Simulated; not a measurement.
# Monolayer T-TaS2: surface electronic structure, part 2 of 3

Aim: the bands that angle-resolved photoemission would see on monolayer T-TaS2, and the vacuum level. The plain 1×1 cell leaves out the charge-density wave that the real sheet forms.

DFT, PBEsol, plane-wave PAW, default files, scalar-relativistic (the session's first sound run).

So far, work function, upper face (eV): step 2 (relaxation) 5.07.

**3. Layer-resolved bands, DOS and potential**

The main run: bands along the zone's path, the projected DOS and the planar potential.

The input, input.yaml:

```yaml
crystal:
  lattice:
    - [3.3598245401, 0.0, 0.0]
    - [-1.67991227, 2.9096934039, 0.0]
    - [0.0, 0.0, 18.0472455731]
  atoms:
    - { symbol: S, position: [0.6666666667, 0.3333333333, 0.5839388331] }
    - { symbol: Ta, position: [0.0, 0.0, 0.4999839036], spin: -0.6 }
    - { symbol: S, position: [0.3333333333, 0.6666666667, 0.4160323853] }
magnetization:
  spin_polarized: true
kpoints:
  mp_grid: { grid: [12, 12, 1] }
scf:
  occupations: { method: fermi_dirac, width: 0.05 }
  n_extra_bands: 8
hamiltonian:
  xc: pbesol
  pseudopotentials: { kind: paw }
output:
  forces: true
  write_potential: true
  volumetric_format: []
  efg: { contact_densities: true }
  dos:
    projected: true
    de: 0.05
    e_range: [-30, 12]
    method: { smearing: { sigma: 0.15, scheme: gaussian } }
  eigenstates:
    kpoints:
      - [0.33333333, 0.33333333, 0.0]
      - [0.31666667, 0.31666667, 0.0]
      - [0.3, 0.3, 0.0]
      - [0.28333333, 0.28333333, 0.0]
      - [0.26666667, 0.26666667, 0.0]
      - [0.25, 0.25, 0.0]
      # [... 40 more points ...]
      - [0.36666667, 0.26666667, 0.0]
      - [0.35, 0.3, 0.0]
    e_range: [-8.0, 4.0]
    unfold:
      supercell_matrix: [[1, 0, 0], [0, 1, 0], [0, 0, 1]]
      layers:
        axis: 3
        edges: [0.193935, 0.436671, 0.457766, 0.542234, 0.563329, 0.806065]
```

Run with:

```sh
$ dft run input.yaml --threads 2 --pin off --max-ram 4096MiB --backend cpu --events-out ev --progress --plain --runs-dir out
```

Numbers of over 12 decimals in the logs are rounded to 6 here.

The log of the run:

```text
Warning: the atoms were moved onto the symmetric positions of the space group found under crystal.symmetry.tolerance 1.0e-5 (fractional; no operation is sought that the atoms, as they stand in a round, miss by more than twice it, and no atom is moved by as much as it), and the run uses the moved positions. Before a round's move an operation carried an atom to 4.10e-5 Å from where it should land, the largest such dist [...]
[...]
Ta: output.efg is read without spin–orbit coupling, which moves field gradients at and beside such atoms by some per cent and up to a factor of two; PAW files take it under magnetization.noncollinear and magnetization.spin_orbit
[...]
Crystal: 3 atoms, lattice volume = 176.431 Å³
Basis set: ecut = 420 eV, 3517 PW (Γ), exchange–correlation on 48×48×250 points (8 copies of the dense FFT grid, shifted against one another)
Bands: 21, of which v1, the nominal top of the filled ones, is band 13 counted from 1 (12 counted from 0)
Symmetry: 12 space group operations
[...]
k-points: 19 of 144
[...]
Starting moments: Σ|m| = 0.6 μB on 1 of 3 sites
[...]
SCF iter   1: F=—  HF=-11580.187845 eV  |F-HF|=—  |Δ(HF+E_count)|=         —  Δρ=1.61e-2 (↑1.24e-2 ↓1.61e-2)  dr2=1.64e0  dr2_m=3.76e-2  M=-0.100 μB ∫|m|=0.119 μB  β_m=0.30  ethr=3.10e-3  ⟨swp⟩=8.9  Hψ=5468  notcnv=0  defer=7
[...]
SCF iter  10: F=-11579.514923 eV  HF=-11579.514923 eV  |F-HF|=1.78e-10  |Δ(HF+E_count)|=   2.74e-9  Δρ=5.38e-8 (↑5.11e-8 ↓5.38e-8)  dr2=7.11e-12  dr2_m=2.32e-12  M=-0.000 μB ∫|m|=0.000 μB  ethr=1.92e-12  ⟨swp⟩=15.0  Hψ=5976  notcnv=0
SCF 1 converged in 10 iterations: F = -11579.514923 eV  dr2 = 7.11e-12
[...]
NSCF: frozen V_eff on 48 k-points
SCF converged after 10 iterations
Magnetization: -0.0000 μB (12.5000 up, 12.5000 down)
Absolute magnetization: 0.0000 μB (∫|ρ↑−ρ↓|, with the PAW one-centre terms)
[...]
Per-site moments (μB) at R_I (Å): [(-1.6449017067827065e-7, 1.015321), (4.6606622605545826e-8, 1.015321), (-1.6449017068768585e-7, 1.015321)]
Free energy (F): -11579.514923 eV
[...]
Internal energy: -11579.501757 eV  (E = F + TS)
E sigma→0 (E₀):  -11579.508340 eV
Entropy (-TS):   -0.013166 eV (-4.389 meV/atom)
Fermi energy:    0.001952 eV
[...]
--- Forces (eV/Å), atoms counted from 1 ---
  atom   1  S      0.00000000     0.00000000     0.04379345
  atom   2  Ta     0.00000000     0.00000000     0.00000000
  atom   3  S     -0.00000000    -0.00000000    -0.04379345
  max |Σ_I F_I| component: 2.63e-31 eV/Å
--- PAW observables at the nuclei: V_zz in 10²¹ V/m², potentials from the cell's mean, atoms counted from 1 ---
  atom   1  S  V_zz =    -1.740791   η = 0.0000   by run symmetry: allowed
            electrostatic potential = -1625.314798 V   contact ρ = 19702.485329 e/Å³   contact ρ_s (e/Å³): all electrons +0.000001, valence +0.000001
  atom   2  Ta V_zz =   -17.147883   η = 0.0000   by run symmetry: allowed
[...]
atom   3  S  V_zz =    -1.740791   η = 0.0000   by run symmetry: allowed
[...]
--- Band table (eV; the first three rows and the last of 38) ---
  k-point 0 ↑: bands = [... 9 lower, -2.6278, -0.7620, -0.7620, 0.0515, 0.0515, 0.4219, 4.0635, 4.0635, ... 4 higher]
  k-point 1 ↑: bands = [... 9 lower, -2.3551, -1.5864, -1.1899, 0.1177, 0.5095, 0.7237, 3.6915, 4.0237, ... 4 higher]
  k-point 2 ↑: bands = [... 9 lower, -2.9183, -2.0379, -1.7296, -0.1399, 1.1311, 1.2129, 3.3112, 4.0068, ... 4 higher]
  k-point 18 ↓: bands = [... 9 lower, -3.6237, -3.6237, -3.4685, 1.2989, 1.6488, 1.6488, 4.3837, 4.3837, ... 4 higher]
```

Elapsed: 5.9 s, on 2 threads of AMD EPYC 9R45, shared host; peak memory 0.59 GiB; 11 s of CPU time.

The column dr2 measures how far the density is from self-consistency, as an energy; F and HF (Harris–Foulkes) agree once it is small.

This step gave:

- free energy: -11579.5149 eV
- energy at zero smearing: -11579.5083 eV
- Fermi energy: 0.001952 eV
- symmetry operations: 12
- zero of energy: Fermi level
- share of occupied states in no projected shell: 0.0116 of the occupied states in the window
- DOS at the Fermi level: 1.579 states/eV/cell
- work function, upper face: 5.069 eV
- work function, lower face: 5.069 eV

A(k,E), total, spin up over k along the path and E. Zero: Fermi level.

Values in eV⁻¹, 12 rows by 16 columns, each cell a mean:
```
0.10 0.99 1.18 1.01 1.46 0.88 0.05 0.46 0.97 0.85 0.10 0.27 0.91 0.56 0.29 0.07
0.66 0.90 0.81 0.97 0.29 0.06 0.03 0.04 0.09 0.28 1.52 1.67 1.08 1.43 1.85 0.70
2.27 1.46 0.69 0.32 0.94 0.65 0.10 0.25 1.57 1.74 0.46 0.08 0.05 0.07 0.18 2.08
0.12 0.59 1.34 1.73 1.78 2.30 2.71 2.62 0.90 0.12 0.05 0.04 0.03 0.10 0.89 0.25
0.03 0.04 0.06 0.10 0.13 0.27 1.82 0.84 0.60 0.97 0.89 0.54 0.40 0.89 0.12 0.03
0.03 0.04 0.07 0.46 0.93 1.54 0.51 1.32 1.29 0.77 0.39 0.84 1.05 0.12 0.04 0.03
0.10 0.50 0.98 0.87 1.54 1.36 0.99 1.09 1.44 1.31 1.74 1.53 1.44 1.49 0.44 0.11
2.74 1.80 1.67 1.76 1.14 0.70 0.71 0.65 1.14 1.37 0.93 0.80 0.62 0.94 2.18 2.74
0.45 1.74 1.40 1.11 0.94 1.33 1.36 1.41 1.01 0.92 1.30 1.53 2.02 1.82 1.49 0.49
2.55 1.43 1.88 1.90 1.36 0.18 0.08 0.11 0.66 1.70 1.43 0.93 0.63 0.81 1.02 2.40
0.27 0.64 0.15 0.07 0.25 0.90 0.94 0.94 0.59 0.11 0.48 0.91 0.40 0.71 0.96 0.38
0.03 0.03 0.03 0.02 0.02 0.03 0.04 0.04 0.03 0.02 0.03 0.12 0.63 0.31 0.06 0.03
```
Columns: k along the path (Å⁻¹) from 0 to 2.95; rows upwards: E (eV) from -7.7 to 3.7.

A(k,E), total, spin dn over k along the path and E. Zero: Fermi level.

Ten even steps from '0' (0.01 eV⁻¹) to '9' (4.18 eV⁻¹), each cell a mean:
```
003333346430003333200000000100
000231000000000000000133320000
013213300000000000014644446200
330000131000000001564100001574
753100002200000166200000000016
024654333441014620000000000131
000024444579795100000000001300
000000000002522332000000012000
000000000003740002332000220000
000000000035144100002333100000
000000133440003353111122000000
000023214642024634663322300000
002320133102320120013333463200
552004642000000021000000013245
677774113335764336434443345777
003442220142124201334444444310
132003433200000133443334432131
954466552000000013421100001359
133310002331012330022000000231
000000000012331000001310023200
000000000000000000000023310000
000000000000000000000000000000
```
Columns: k along the path (Å⁻¹) from 0 to 2.95; rows upwards: E (eV) from -7.7 to 3.7.

A(k,E), top over k along the path and E. Zero: Fermi level.

Ten even steps from '0' (0.00 eV⁻¹) to '9' (2.32 eV⁻¹), each cell a mean:
```
002222245430003322200000000000
000001000000000000000000000000
000001100000000000001100001000
110000010000000000331000000122
322000001100000044100000000002
012333322231003410000000000010
000012222345453000000000000100
000000000001111121000000011000
000000000003940001221000110000
000000000035154100001222100000
000000244440003453111122000000
000024314752124635774333400000
002420133102320120014444464200
663014642000000021000000024356
777874113223432225333333345887
003432220121012101333344444310
132002422100000123343345443131
953356442000000013311100001349
134310001321002320022000000231
000000000002221000001310023200
000000000000000000000023310000
000000000000000000000000000000
```
Columns: k along the path (Å⁻¹) from 0 to 2.95; rows upwards: E (eV) from -7.7 to 3.7.

A(k,E), middle over k along the path and E. Zero: Fermi level.

Values in eV⁻¹, 12 rows by 16 columns, each cell a mean:
```
0.1 1.0 1.2 0.9 1.2 0.7 0.0 0.4 0.8 0.7 0.1 0.4 1.4 0.9 0.3 0.1
0.9 1.4 1.2 1.2 0.3 0.1 0.0 0.0 0.1 0.3 1.9 2.5 1.9 2.3 2.7 0.9
2.8 1.6 0.7 0.3 0.9 0.6 0.1 0.2 1.5 1.9 0.6 0.1 0.1 0.1 0.2 2.6
0.1 0.7 1.4 1.7 1.7 2.2 2.8 2.6 0.9 0.1 0.1 0.0 0.0 0.1 0.9 0.3
0.0 0.0 0.1 0.1 0.1 0.2 0.7 0.4 0.6 0.9 0.8 0.5 0.3 0.7 0.1 0.0
0.0 0.0 0.0 0.2 0.3 0.7 0.2 0.5 0.6 0.4 0.2 0.5 0.6 0.1 0.0 0.0
0.1 0.2 0.3 0.3 0.7 0.6 0.4 0.5 0.6 0.5 0.7 0.6 0.6 0.6 0.2 0.1
1.4 1.0 0.8 0.9 0.7 0.6 0.6 0.6 0.8 0.8 0.6 0.5 0.4 0.4 1.0 1.4
0.2 0.8 0.9 0.6 0.7 1.2 1.3 1.3 0.8 0.5 0.8 1.0 1.2 1.1 0.8 0.3
1.2 0.8 1.1 1.4 1.2 0.2 0.1 0.1 0.6 1.4 0.9 0.4 0.2 0.3 0.5 1.1
0.1 0.3 0.1 0.0 0.2 0.8 0.8 0.8 0.5 0.1 0.3 0.5 0.2 0.4 0.5 0.2
0.0 0.0 0.0 0.0 0.0 0.0 0.0 0.0 0.0 0.0 0.0 0.1 0.4 0.2 0.0 0.0
```
Columns: k along the path (Å⁻¹) from 0 to 2.95; rows upwards: E (eV) from -7.7 to 3.7.

Peaks of A(k,E) at the labelled points: for each region the eleven nearest the zero at most, each over 6 % of that point's highest, and the highest may be left out; weight and spread sum the levels within three half widths or 0.3 eV, so near peaks share levels. Peaks of the spectral function, the first 40 of 59 rows:

```tsv
point	weight on	E (eV)	A (1/eV)	weight near the peak	rms spread of levels (eV)
K	total	-5.5	11.09	6	0.08
K	total	-5.36	17.25	6	0.08
K	total	-3.62	17.66	6	0.073
K	total	1.3	8.76	2	0
K	total	1.64	16.22	4	0
K	top	-5.5	3.303	1.673	0.082
K	top	-5.36	4.59	1.673	0.082
K	top	-3.62	4.969	1.855	0.077
K	top	-3.48	4.057	1.855	0.077
K	top	1.3	0.593	0.117	0
K	top	1.64	2.508	0.628	0
K	middle	-5.34	4.392	1.348	0.069
K	middle	-3.62	5.773	1.565	0.045
K	middle	1.3	6.146	1.428	0
K	middle	1.64	9.563	2.346	0
Γ	total	-6.28	7.95	2	0
Γ	total	-3.96	15.96	4	0
Γ	total	-2.62	7.951	2	0
Γ	total	-0.76	16.09	4	0
Γ	total	0.04	16.2	4	0
Γ	total	0.42	8.751	2	0
Γ	top	-6.28	1.919	0.483	0
Γ	top	-3.96	2.666	0.667	0
Γ	top	-2.62	2.369	0.598	0
Γ	top	-0.76	5.927	1.487	0
Γ	top	0.06	1.268	0.288	0
Γ	top	0.42	1.848	0.444	0
Γ	middle	-6.28	3.579	0.901	0
Γ	middle	-3.96	7.58	1.903	0
Γ	middle	-2.62	1.625	0.404	0
Γ	middle	-0.76	1.289	0.293	0
Γ	middle	0.04	10.78	2.715	0
Γ	middle	0.42	3.149	0.668	0
M	total	-6.86	7.96	2	0
M	total	-4.88	8.227	2	0
M	total	-4.36	8.47	2	0
M	total	-3.96	8.385	2	0
M	total	-2.84	8.089	2	0
M	total	-2	8.13	2	0
M	total	-1.12	8.06	2	0
```

The DOS has structure finer than the step of the table below, so its rows give means over 1 eV, whole bins alone (the curve runs from -16.6 to 5.08 eV). Peaks (eV: height): total -13.1: 5.01, -5.1: 4.19, -3.9: 6.01, 5.0: 3.29; S 3p -5.1: 2.97, -3.9: 3.76, -2.7: 2.68, -2.0: 2.24; Ta 5d -3.9: 1.98, 1.7: 1.79, 2.3: 2.33, 2.7: 2.15; S 3s -13.1: 4.03; Ta 6p* 3.8: 0.383, 5.0: 1.34.

* holds the states left over by the projection beside any projected weight of its own. The DOS by E, zero at the Fermi level; means over each step; values in states/eV/cell:

```tsv
E (eV)	total	S 3p	Ta 5d	S 3s	Ta 6p*	Ta 6s
-16	0	0	0	0	0	0
-15	0.145	0.00357	1.4e-4	0.0841	3.5e-4	0.0569
-14	0.704	0.0246	0.0240	0.470	0.00548	0.179
-13	3.10	0.0488	0.404	2.53	0.0274	0.0855
-12	0.0513	8.2e-4	0.00184	0.0474	6.9e-4	3.0e-4
-11	0	0	0	0	0	0
-10	0	0	0	0	0	0
-9	0	0	0	0	0	0
-8	0	0	0	0	0	0
-7	0.285	0.162	0.0772	0.00522	0.00361	0.0377
-6	1.41	0.817	0.367	0.0800	0.0201	0.131
-5	2.63	1.79	0.651	0.0679	0.0601	0.0652
-4	3.67	2.33	1.13	0.121	0.0631	0.0288
-3	2.19	1.75	0.310	0.0624	0.0543	0.0182
-2	1.67	1.42	0.191	0.0200	0.0341	0.00398
-1	0.617	0.250	0.332	0.0120	0.0156	0.00643
0	1.31	0.358	0.892	0.0126	0.0412	0.00811
1	1.45	0.486	0.908	0.00200	0.0492	0.00928
2	1.85	0.348	1.41	0.00462	0.0523	0.0354
3	1.46	0.252	1.03	0.0292	0.0889	0.0614
4	2.20	0.761	1.05	0.0840	0.290	0.0130
```

This run's widths, added to any smearing of the DOS itself: Gaussian 0.15 eV, Lorentzian 0.2 eV plus 0.05 an eV of depth. Table of intensity by binding energy, zero at the Fermi level; values in % of the maximum within 13 eV:

```tsv
binding energy (eV)	60 eV	100 eV	1486.7 eV	9251.7 eV
-1	1.57	1.45	1.60	1.09
0	20.4	12.3	23.6	16.9
1	20.9	16.2	22.3	15.2
2	41.3	56.1	29.4	12.8
3	47.5	60.2	37.4	19.5
4	97.0	97.1	91.2	56.5
5	64.6	71.0	57.8	35.9
6	35.2	36.7	34.5	25.7
7	9.40	9.68	9.40	7.27
8	2.75	2.90	3.06	2.46
9	2.01	2.13	2.60	2.30
10	2.27	2.41	3.37	3.20
11	3.91	4.17	6.37	6.31
12	12.9	13.8	22.1	22.1
13	59.4	62.3	102	102
14	22.2	24.2	39.2	42.6
15	6.65	7.40	11.9	13.5
16	2.35	2.56	4.04	4.35
```

Maxima picked by a test of local sharpness, so broad peaks and shoulders can be missing; peaks within 0.45 eV of a curve's cut are left out. Valence peaks, by row:

```tsv
photon energy (eV)	binding energy (eV)	height (% of the maximum within 13 eV)	main shell	its share (%)
60	13.1	60.54	S 3s	79.77
60	5.1	66.77	S 3p	55.05
60	3.9	100	Ta 5d	48.58
60	2.65	59.22	S 3p	71.09
60	0.5	35.36	Ta 5d	75.25
100	13.1	63.3	S 3s	91.31
100	5.1	73.29	S 3p	82.53
100	3.9	100	S 3p	78.73
100	2.65	77.01	S 3p	89.95
100	1.1	16.42	S 3p	69.17
100	0.5	23.41	S 3p	56.92
1487	13.1	103.6	S 3s	84.59
1487	5.15	59.97	Ta 5d	58.58
1487	3.9	94	Ta 5d	66.12
1487	2.65	45.31	S 3p	48.45
1487	0.5	39.61	Ta 5d	85.92
9252	13.1	103.8	S 3s	85.73
9252	5.15	37.61	Ta 5d	69.42
9252	3.9	58.06	Ta 5d	79.56
9252	2.65	22.67	Ta 5d	62.95
9252	0.5	27.84	Ta 5d	90.85
```

From the Fermi level. Planar mean, electrostatic potential against z:

```tsv
z (Å)	planar mean, electrostatic potential (eV)
0.0	5.07
0.5	5.07
1.0	5.07
1.5	5.07
2.0	5.07
2.5	5.07
3.0	5.07
3.5	5.07
4.0	5.07
4.5	5.07
5.0	5.05
5.5	4.99
6.0	4.69
6.5	3.21
7.0	-3.10
7.5	-7.23
8.0	-7.48
8.5	-10.4
9.0	-16.5
9.5	-11.1
10.0	-7.40
10.5	-7.35
11.0	-3.81
11.5	2.85
12.0	4.64
12.5	4.98
13.0	5.05
13.5	5.07
14.0	5.07
14.5	5.07
15.0	5.07
15.5	5.07
16.0	5.07
16.5	5.07
17.0	5.07
17.5	5.07
```

The intensity has structure finer than the step of the table below, so its rows give means over 1 eV, whole bins alone (the curve runs from -16.6 to 1.38 eV). Peaks (eV: height): S K-beta -3.9: 100.0; S K-beta, E along x -3.8: 98.6; S K-beta, E along y -3.8: 98.6; S K-beta, E along z -4.1: 106, -2.6: 107; S L2,3 -13.0: 99.5.

Shapes are the site's partial DOS without matrix elements, which overweights lines from ligand s bands. Intensity against emission energy less the core level's binding energy, zero at the Fermi level; means over each step; values in % of the unpolarised maximum:

```tsv
emission energy less the core level's binding energy (eV)	S K-beta	S K-beta, E along x	S K-beta, E along y	S K-beta, E along z	S L2,3	Ta L-beta5
-16	0.541	0.505	0.505	0.612	3.14	12.9
-15	0.885	0.772	0.772	1.11	10.6	17.0
-14	1.60	1.40	1.40	2.00	38.3	21.5
-13	2.02	1.76	1.76	2.53	85.0	24.5
-12	1.45	1.33	1.33	1.68	22.7	25.1
-11	1.42	1.42	1.42	1.44	4.89	25.3
-10	1.88	1.92	1.92	1.79	2.15	27.6
-9	2.88	3.01	3.01	2.63	1.25	33.4
-8	5.50	5.95	5.95	4.60	0.894	43.9
-7	16.5	18.9	18.9	11.8	1.20	59.6
-6	44.8	47.4	47.4	39.6	4.26	78.3
-5	77.0	79.0	79.0	73.2	4.48	93.9
-4	93.7	91.1	91.1	99.0	6.13	99.4
-3	85.4	80.4	80.4	95.4	3.82	92.8
-2	65.8	60.9	60.9	75.5	1.54	81.0
-1	24.0	23.2	23.2	25.4	0.905	69.3
0	11.8	10.2	10.2	13.9	0.599	56.2
```

Sums over each group's atoms; left-over states aren't shared out by site. Site centres, by row:

```tsv
group	element	shell	occupied states	centre of occupied part (eV)	centre up to the window's top (eV)
layer 1	S	3s	1.753	-12.24	-11.44
layer 1	S	3p	4.368	-3.846	-2.481
layer 2	Ta	6s	0.6175	-9.75	-5.766
layer 2	Ta	5d	3.852	-4.628	-0.5831
layer 3	S	3s	1.753	-12.24	-11.44
layer 3	S	3p	4.368	-3.846	-2.481
```

The spectra weight each projected shell by its atomic cross section (Dirac–Hartree–Slater) and angular factor, for linear light with the analyser at 30° from the polarisation. Broadening, on top of any smearing of the DOS itself: a Gaussian of 0.15 eV and a Lorentzian of 0.2 eV plus 0.05 times the binding energy (full widths), Fermi edge at 300 K. Each atom is damped by exp[−depth/(λ cos θ)], θ = 60° from the normal, λ from the universal curve. The files freeze Ta 4f, so the spectra stop above those lines. Curves are cut 10 eV under the photon energy, above any shell that the free atom's threshold puts out of reach, or at the lower edge of the window: 16.6 eV at 60 eV, 16.6 eV at 100 eV, 16.6 eV at 1486.7 eV and 16.6 eV at 9251.7 eV. A star in tables and legends marks shells that hold the states left over by the projection (1.2 % of the filled ones), a stand-in for orbitals that the files don't project on. Dipole terms alone, which is rough above 3 keV; no background, satellites or final-state effects.

Share of each shell in the spectrum's area (%), by photon energy:

```tsv
shell	60 eV	100 eV	1486.7 eV	9251.7 eV
S 3s	23.2	26.2	37.7	48.8
S 3p	39.6	61.4	18.5	3.3
Ta 6s	0.2	0.3	1.5	7.1
Ta 5d	36.9	12.2	42.1	39.9
```

Cross sections used, in Mb an electron:

```tsv
shell	60 eV	100 eV	1486.7 eV	9251.7 eV
S 3s	0.19	0.12	9.8e-4	1.0e-5
S 3p	0.18	0.13	2.5e-4	5.0e-7
Ta 6s	0.013	0.0085	2.3e-4	8.5e-6
Ta 5d	0.43	0.059	0.0012	1.0e-5
```

Regions along c: top from 10.2 to 14.5 Å, middle from 8.3 to 9.8 Å.

States with weight above 0.08 nearest the zero at K of the zone, within the window kept, -6.9 to 4.0 eV (levels that the program groups as degenerate share a row):

```tsv
E (eV)	weight, total	weight, top	weight, middle	spin
-5.35	2.00	0.52	0.53	down
-5.35	2.00	0.52	0.53	up
-3.63	2.00	0.54	0.71	down
-3.63	2.00	0.54	0.71	up
-3.47	1.00	0.39	0.07	down
-3.47	1.00	0.39	0.07	up
1.30	1.00	0.06	0.71	down
1.30	1.00	0.06	0.71	up
1.65	2.00	0.31	1.17	down
1.65	2.00	0.31	1.17	up
```

States with weight above 0.08 nearest the zero at Γ of the zone, within the window kept, -6.9 to 4.0 eV (levels that the program groups as degenerate share a row):

```tsv
E (eV)	weight, total	weight, top	weight, middle	spin
-3.96	2.00	0.33	0.95	down
-3.96	2.00	0.33	0.95	up
-2.63	1.00	0.30	0.20	down
-2.63	1.00	0.30	0.20	up
-0.76	2.00	0.74	0.15	down
-0.76	2.00	0.74	0.15	up
0.05	2.00	0.14	1.36	down
0.05	2.00	0.14	1.36	up
0.42	1.00	0.22	0.33	down
0.42	1.00	0.22	0.33	up
```

States with weight above 0.08 nearest the zero at M of the zone, within the window kept, -6.9 to 4.0 eV (levels that the program groups as degenerate share a row):

```tsv
E (eV)	weight, total	weight, top	weight, middle	spin
-2.83	1.00	0.30	0.26	down
-2.83	1.00	0.30	0.26	up
-2.00	1.00	0.35	0.12	down
-2.00	1.00	0.35	0.12	up
-1.12	1.00	0.20	0.42	down
-1.12	1.00	0.20	0.42	up
2.44	1.00	0.01	0.91	down
2.44	1.00	0.01	0.91	up
2.99	1.00	0.04	0.80	down
2.99	1.00	0.04	0.80	up
```

The largest force component on a free atom is 0.044 eV/Å, a little over the usual target of 0.03 eV/Å. The starting moments died away, so the state found is non-magnetic. At the Fermi level the DOS is 1.58 states/eV a cell, and on the broadened curves Ta 5d holds 70 % of the total there.

(Part 2 of 3 ends here.)

[Logs are printed without paths, hosts, clocks, repeated set-up lines and the standing remarks that a program may print on its own settings, such as how far it seeks lower states.]

[Hosts, paths, dates, database ids (printed as entryN), source tags and the programs' standing remarks are cut or masked in the printed files.]

[Maps of the electrostatic potential energy from the program leave out the sawtooth potential of an applied field or a dipole correction, so their vacuum need not be flat; work functions include it.]
